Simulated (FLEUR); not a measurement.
# Collinear magnetic orders of SmCu with FLEUR

A self-consistent run ends on one state, which hangs on the start. Several orders of SmCu are started in FLEUR and their energies compared.

Program: FLEUR MaX-R8.1. Level of theory: PBE with U = 6 eV on Sm f; all-electron FLAPW, Dirac cores, scalar-relativistic bands. Results are calculated unless marked as measured.

This is a report of a sequence of runs, with most program output left out.

## 1. Starting point

The structure is cubic, space group Pm-3m (No. 221). The conventional cell has a = 3.522 Å, b = 3.522 Å, c = 3.522 Å, α = 90.00°, β = 90.00°, γ = 90.00°. Nearest to Sm lie 8 Cu at 3.05 Å. Nearest to Cu lie 8 Sm at 3.05 Å. Farther neighbours are not listed.

The cell comes from a database of computed structures and need not be the stable phase.

## 2. Order 1, typed as ferro +

The parallel start is the test of whether parallel moments hold. The U counters the self-interaction that shrinks the moments of a localised shell.

The file n_mmp_mat seeds the f occupations with whole cubic orbitals by Hund's first rule, so that the U acts from the first pass. inpgen writes inp.xml from crystal.txt; cutoffs, mixing, functional, smearing and local orbitals are then set in the file. The k list default-1 (kpts.xml, not shown) is a Γ-centred 6×6×6 mesh; where the ranks do not divide the number of points, some are split in two of half the weight.

Input file inp.xml:

```
<?xml version="1.0" encoding="UTF-8" standalone="no"?>
<fleurInput fleurInputVersion="0.39">
   <comment>
      SmCu
   </comment>
   <calculationSetup>
      <cutoffs Kmax="3.6" Gmax="10.8" GmaxXC="10.8" numbands="0"/>
      <scfLoop itmax="130" minDistance="0.0001" maxIterBroyd="15" imix="Anderson" alpha="0.05" precondParam="0.0" spinf="2.0" sdNocoIR="T"/>
      <coreElectrons ctail="T" frcor="F" kcrel="0" coretail_lmax="0"/>
      <xcFunctional name="pbe" relativisticCorrections="F"/>
      <magnetism jspins="2"/>
      <soc l_soc="F" theta="0.0" phi="0.0" spav="F"/>
      <expertModes spex="0" secvar="F"/>
      <geometryOptimization l_f="F" forcealpha="1.0" forcemix="BFGS" epsdisp="0.00001" epsforce="0.00001"/>
      <ldaU l_linMix="F" mixParam="0.05" spinf="1.0"/>
   </calculationSetup>
   <cell>
      <bzIntegration valenceElectrons="27.0" mode="hist" fermiSmearingEnergy="0.00183747">
         <kPointListSelection listName="default-1"/>
         <xi:include xmlns:xi="http://www.w3.org/2001/XInclude" href="kpts.xml"> </xi:include>
      </bzIntegration>
      <xi:include xmlns:xi="http://www.w3.org/2001/XInclude" href="sym.xml"> </xi:include>
      <bulkLattice scale="1.0">
         <bravaisMatrix>
            <row-1>    6.6548131087177396     0.0000000000000000     0.0000000000000000</row-1>
            <row-2>    0.0000000000000000     6.6548131087177396     0.0000000000000000</row-2>
            <row-3>    0.0000000000000000     0.0000000000000000     6.6548131087177396</row-3>
         </bravaisMatrix>
      </bulkLattice>
   </cell>
   <atomSpecies>
      <species name="Samarium (5.001" element="Sm" atomicNumber="62">
         <mtSphere radius="2.8" gridPoints="925" logIncrement="0.014"/>
         <atomicCutoffs lmax="10" lnonsphr="8"/>
         <electronConfig flipSpins="F">
            <coreConfig>(1s1/2) (2s1/2) (2p1/2) (2p3/2) (3s1/2) (3p1/2) (3p3/2) (4s1/2) (3d3/2) (3d5/2) (4p1/2) (4p3/2) (4d3/2) (4d5/2)</coreConfig>
            <valenceConfig>(5s1/2) (5p1/2) (5p3/2) (6s1/2) (4f5/2) (4f7/2)</valenceConfig>
            <stateOccupation state="(4f5/2)" spinUp="2.0719285714286" spinDown="0.4995"/>
            <stateOccupation state="(4f7/2)" spinUp="3.4285714285714" spinDown="0.0"/>
         </electronConfig>
         <energyParameters s="6" p="6" d="5" f="4"/>
         <ldaU l="3" U="6.0" J="0.0" l_amf="F"/>
         <lo type="SCLO" l="0" n="5" eDeriv="0"/>
         <lo type="SCLO" l="1" n="5" eDeriv="0"/>
      </species>
      <species name="Copper (Cu)" element="Cu" atomicNumber="29">
         <mtSphere radius="2.8" gridPoints="925" logIncrement="0.013"/>
         <atomicCutoffs lmax="10" lnonsphr="8"/>
         <electronConfig flipSpins="F">
            <coreConfig>(1s1/2) (2s1/2) (2p1/2) (2p3/2) (3s1/2) (3p1/2) (3p3/2)</coreConfig>
            <valenceConfig>(4s1/2) (3d3/2) (3d5/2)</valenceConfig>
            <stateOccupation state="(4s1/2)" spinUp="0.500000" spinDown="0.500000"/>
         </electronConfig>
         <energyParameters s="4" p="4" d="3" f="4"/>
      </species>
   </atomSpecies>
   <atomGroups>
      <atomGroup species="Samarium (5.001">
         <relPos label="                   1">1.000/2.000 1.000/2.000 1.000/2.000</relPos>
         <force calculate="T" relaxXYZ="TTT"/>
      </atomGroup>
      <atomGroup species="Copper (Cu)">
         <relPos label="                   2">.0000000000 .0000000000 .0000000000</relPos>
         <force calculate="T" relaxXYZ="TTT"/>
      </atomGroup>
   </atomGroups>
   <output dos="F" band="F" slice="F">
      <bandDOS minEnergy="-.5*Htr" maxEnergy="0.5*Htr" sigma="0.015" storeEVData="T"/>
      <plotting iplot="0" polar="F">
         <plot TwoD="T" vec1="  1.0  0.0  0.0" vec2="  0.0  1.0  0.0" vec3="  0.0  0.0  1.0" zero="  0.0  0.0  0.0" file="plot"/>
      </plotting>
      <moessbauerParams electricFieldGradient="F" isomerShift="F" coreHyperfine="F" valenceHyperfine="F"/>
   </output>
</fleurInput>
```

Input file crystal.txt:

```
SmCu
&input film=F cartesian=F /
3.52157544000  0.00000000000  0.00000000000
0.00000000000  3.52157544000  0.00000000000
0.00000000000  0.00000000000  3.52157544000
1.8897261246
1.0 1.0 1.0

2
62 0.50000000000  0.50000000000  0.50000000000 : 5.001
29 0.00000000000  0.00000000000  0.00000000000

&kpt div1=6 div2=6 div3=6 gamma=T /
```

The run is started by

```sh
$ OMP_NUM_THREADS=1 inpgen -f crystal.txt > inpgen.log  # inp.xml is then edited as shown
$ OMP_NUM_THREADS=1 mpirun -n 4 fleur_MPI > fleur.log
```

Run time: 18 s. Hardware: 4 MPI ranks of Intel Xeon 6975P-C (Granite Rapids), shared host; peak memory 0.27 GiB; 70 s of CPU time.

Read from the output:

```
free energy                                                       : -328977.9552 eV
program's band gap on this mesh (in a metal only a level spacing) : 2.22e-4 eV
magnetization                                                     : 6.376 μB
final state                                                       : ferromagnetic
largest moment                                                    : 5.896 μB
```

After 38 cycles the largest moment stands at 5.90 μB.

## 3. Order 2, typed as antiferro q=(0,1/2,1/2) +-

An opposed order shows whether neighbours prefer unlike signs.

This order needs a doubled cell of 4 atoms. The mesh is halved along the doubled vector, so that both cells sample the same points. The k list default-1 (kpts.xml, not shown) is a Γ-centred 6×3×6 mesh.

Edit inp.xml of step 2 so:

```diff
@@ -17,3 +17,3 @@
    <cell>
-      <bzIntegration valenceElectrons="27.0" mode="hist" fermiSmearingEnergy="0.00183747">
+      <bzIntegration valenceElectrons="54.0" mode="hist" fermiSmearingEnergy="0.00183747">
          <kPointListSelection listName="default-1"/>
@@ -25,4 +25,4 @@
             <row-1>    6.6548131087177396     0.0000000000000000     0.0000000000000000</row-1>
-            <row-2>    0.0000000000000000     6.6548131087177396     0.0000000000000000</row-2>
-            <row-3>    0.0000000000000000     0.0000000000000000     6.6548131087177396</row-3>
+            <row-2>    0.0000000000000000    13.3096262174354791     0.0000000000000000</row-2>
+            <row-3>    0.0000000000000000     6.6548131087177396     6.6548131087177396</row-3>
          </bravaisMatrix>
@@ -39,2 +39,16 @@
             <stateOccupation state="(4f7/2)" spinUp="3.4285714285714" spinDown="0.0"/>
+         </electronConfig>
+         <energyParameters s="6" p="6" d="5" f="4"/>
+         <ldaU l="3" U="6.0" J="0.0" l_amf="F"/>
+         <lo type="SCLO" l="0" n="5" eDeriv="0"/>
+         <lo type="SCLO" l="1" n="5" eDeriv="0"/>
+      </species>
+      <species name="Samarium (-5.001" element="Sm" atomicNumber="62">
+         <mtSphere radius="2.8" gridPoints="925" logIncrement="0.014"/>
+         <atomicCutoffs lmax="10" lnonsphr="8"/>
+         <electronConfig flipSpins="F">
+            <coreConfig>(1s1/2) (2s1/2) (2p1/2) (2p3/2) (3s1/2) (3p1/2) (3p3/2) (4s1/2) (3d3/2) (3d5/2) (4p1/2) (4p3/2) (4d3/2) (4d5/2)</coreConfig>
+            <valenceConfig>(5s1/2) (5p1/2) (5p3/2) (6s1/2) (4f5/2) (4f7/2)</valenceConfig>
+            <stateOccupation state="(4f5/2)" spinUp="0.4995" spinDown="2.0719285714286"/>
+            <stateOccupation state="(4f7/2)" spinUp="0.0" spinDown="3.4285714285714"/>
          </electronConfig>
@@ -58,3 +72,7 @@
       <atomGroup species="Samarium (5.001">
-         <relPos label="                   1">1.000/2.000 1.000/2.000 1.000/2.000</relPos>
+         <relPos label="                   1">1.000/2.000 .0000000000 1.000/2.000</relPos>
+         <force calculate="T" relaxXYZ="TTT"/>
+      </atomGroup>
+      <atomGroup species="Samarium (-5.001">
+         <relPos label="                   2">1.000/2.000 1.000/2.000 1.000/2.000</relPos>
          <force calculate="T" relaxXYZ="TTT"/>
@@ -62,3 +80,4 @@
       <atomGroup species="Copper (Cu)">
-         <relPos label="                   2">.0000000000 .0000000000 .0000000000</relPos>
+         <relPos label="                   3">.0000000000 .0000000000 .0000000000</relPos>
+         <relPos label="                   4">.0000000000 1.000/2.000 .0000000000</relPos>
          <force calculate="T" relaxXYZ="TTT"/>
```

Input file crystal.txt:

```
SmCu
&input film=F cartesian=F /
3.52157544000  0.00000000000  0.00000000000
0.00000000000  7.04315088000  0.00000000000
0.00000000000  3.52157544000  3.52157544000
1.8897261246
1.0 1.0 1.0

4
62 0.50000000000  0.00000000000  0.50000000000 : 5.001
62 0.50000000000  0.50000000000  0.50000000000 : -5.001
29 0.00000000000  0.00000000000  0.00000000000
29 0.00000000000  0.50000000000  0.00000000000

&kpt div1=6 div2=3 div3=6 gamma=T /
```

The job ended after 3.8 min (4 MPI ranks; peak memory 0.45 GiB).

The run stopped without converging, so none of its numbers is a property of the system.

After 130 cycles the density distance stands at 0.10 me/bohr³, above the threshold of 0.0001.

## 4. Run 3 (antiferro q=(0,0,1/2) +-)

Another pattern of signs weighs the neighbour shells otherwise.

The cell is doubled to 4 atoms to hold this order. The mesh is halved along the doubled vector, so that both cells sample the same points. The k list default-1 (kpts.xml, not shown) is a Γ-centred 6×6×3 mesh.

Edit inp.xml of step 3 so:

```diff
@@ -25,4 +25,4 @@
             <row-1>    6.6548131087177396     0.0000000000000000     0.0000000000000000</row-1>
-            <row-2>    0.0000000000000000    13.3096262174354791     0.0000000000000000</row-2>
-            <row-3>    0.0000000000000000     6.6548131087177396     6.6548131087177396</row-3>
+            <row-2>    0.0000000000000000     6.6548131087177396     0.0000000000000000</row-2>
+            <row-3>    0.0000000000000000     0.0000000000000000    13.3096262174354791</row-3>
          </bravaisMatrix>
@@ -72,3 +72,3 @@
       <atomGroup species="Samarium (5.001">
-         <relPos label="                   1">1.000/2.000 .0000000000 1.000/2.000</relPos>
+         <relPos label="                   1">1.000/2.000 1.000/2.000 .0000000000</relPos>
          <force calculate="T" relaxXYZ="TTT"/>
@@ -80,4 +80,4 @@
       <atomGroup species="Copper (Cu)">
-         <relPos label="                   3">.0000000000 .0000000000 .0000000000</relPos>
-         <relPos label="                   4">.0000000000 1.000/2.000 .0000000000</relPos>
+         <relPos label="                   3">.0000000000 .0000000000 -1.000/4.000</relPos>
+         <relPos label="                   4">.0000000000 .0000000000 1.000/4.000</relPos>
          <force calculate="T" relaxXYZ="TTT"/>
```

Input file crystal.txt:

```
SmCu
&input film=F cartesian=F /
3.52157544000  0.00000000000  0.00000000000
0.00000000000  3.52157544000  0.00000000000
0.00000000000  0.00000000000  7.04315088000
1.8897261246
1.0 1.0 1.0

4
62 0.50000000000  0.50000000000  0.25000000000 : 5.001
62 0.50000000000  0.50000000000  0.75000000000 : -5.001
29 0.00000000000  0.00000000000  0.00000000000
29 0.00000000000  0.00000000000  0.50000000000

&kpt div1=6 div2=6 div3=3 gamma=T /
```

The job ended after 48 s (4 MPI ranks; peak memory 0.39 GiB; 3.2 min of CPU time).

Spin moment in the muffin-tin sphere by atom:

```
atom  spin moment in the muffin-tin sphere (μB)
 Sm1                                       5.26
 Sm2                                      -5.26
 Cu3                                       0.00
 Cu4                                       0.00
```

Read from the output:

```yaml
free_energy: -657958.4548 eV
program_s_band_gap_on_this_mesh_in_a_metal_only_a_level_spacing: 0.03776 eV
magnetization: 0 μB
final_state: antiferromagnetic
```

It lies 1272 meV a seeded atom under the first start (under a U so large a difference can come mostly from another filling of the orbitals), and its largest moment is 5.26 μB against 5.90 μB.

## 5. Another try

A slip in the input shows what the program catches and what it lets pass.

Edit inp.xml of step 2 so:

```diff
@@ -7,3 +7,3 @@
       <cutoffs Kmax="3.6" Gmax="10.8" GmaxXC="10.8" numbands="0"/>
-      <scfLoop itmax="130" minDistance="0.0001" maxIterBroyd="15" imix="Anderson" alpha="0.05" precondParam="0.0" spinf="2.0" sdNocoIR="T"/>
+      <scfLoop itmax="60" minDistance="0.0001" maxIterBroyd="15" imix="Anderson" alpha="0.05" precondParam="0.0" spinf="2.0" sdNocoIR="T"/>
       <coreElectrons ctail="T" frcor="F" kcrel="0" coretail_lmax="0"/>
@@ -11,3 +11,3 @@
       <magnetism jspins="2"/>
-      <soc l_soc="F" theta="0.0" phi="0.0" spav="F"/>
+      <soc l_soc="T" theta="0.37" phi="0.11" spav="F"/>
       <expertModes spex="0" secvar="F"/>
```

crystal.txt is that of step 2.

Run time: 2.7 s. Hardware: 4 MPI ranks; peak memory 0.12 GiB.

The run ended with an error.

The program's message: “Symmetry operations incompatible with spin quantization axis are present.”

The fault in the input: spin-orbit coupling along an axis that the symmetry forbids.

The symmetry operations must keep the spin axis; inpgen finds them when the axis is given by &soc.

## 6. Ranking

Free energies are divided by the number of seeded atoms, so that cells of unlike size compare. Wavevectors q in the names are fractions of the primitive cell's reciprocal vectors.

Orders:

```
                   start        final state  typed order kept  energy over the lowest (meV a seeded atom)  largest sphere moment (μB)  net moment (μB a primitive cell)  mesh matched  CPU time (s)
                 ferro +      ferromagnetic               yes                                        1272                       5.896                             6.376           yes         70.09
antiferro q=(0,0,1/2) +-  antiferromagnetic               yes                                           0                       5.256                                 0           yes         191.2
```

Eigenvalues of the occupation matrices of the first corrected atom:

```
                   start                       majority spin                       minority spin
                 ferro +  0.98 0.98 0.98 0.98 0.57 0.57 0.57  0.00 0.00 0.00 0.00 0.00 0.00 0.00
antiferro q=(0,0,1/2) +-  0.99 0.99 0.99 0.99 0.99 0.08 0.08  0.00 0.00 0.00 0.00 0.00 0.00 0.00
```

## 7. Outcome

```json
{
 "moments, largest by run": "5.90, 5.26 μB",
 "spread of the energies": "1272 meV a seeded atom"
}
```

In words: No order can be named lowest. Under a U these runs seem to end in unlike orbital states: the occupations of the corrected shell differ between them, or their energies lie too far apart for exchange. The differences are then no exchange energies. Open f shells have many stationary orbital fillings, so the state need not be the lowest, and spin-only moments miss the orbital part.

[Logs and program files are shortened in this print: banners, set-up blocks, solver, clock and traceback lines can be left out without a mark of their own.]

[Logs are printed without paths, hosts, clocks, repeated set-up lines and the standing remarks that a program may print on its own settings, such as how far it seeks lower states.]

[Hosts, paths, dates, database ids (printed as entryN), source tags and the programs' standing remarks are cut or masked in the printed files.]

[Where a cell is said to come from a database of computed structures, the database is the Materials Project.]
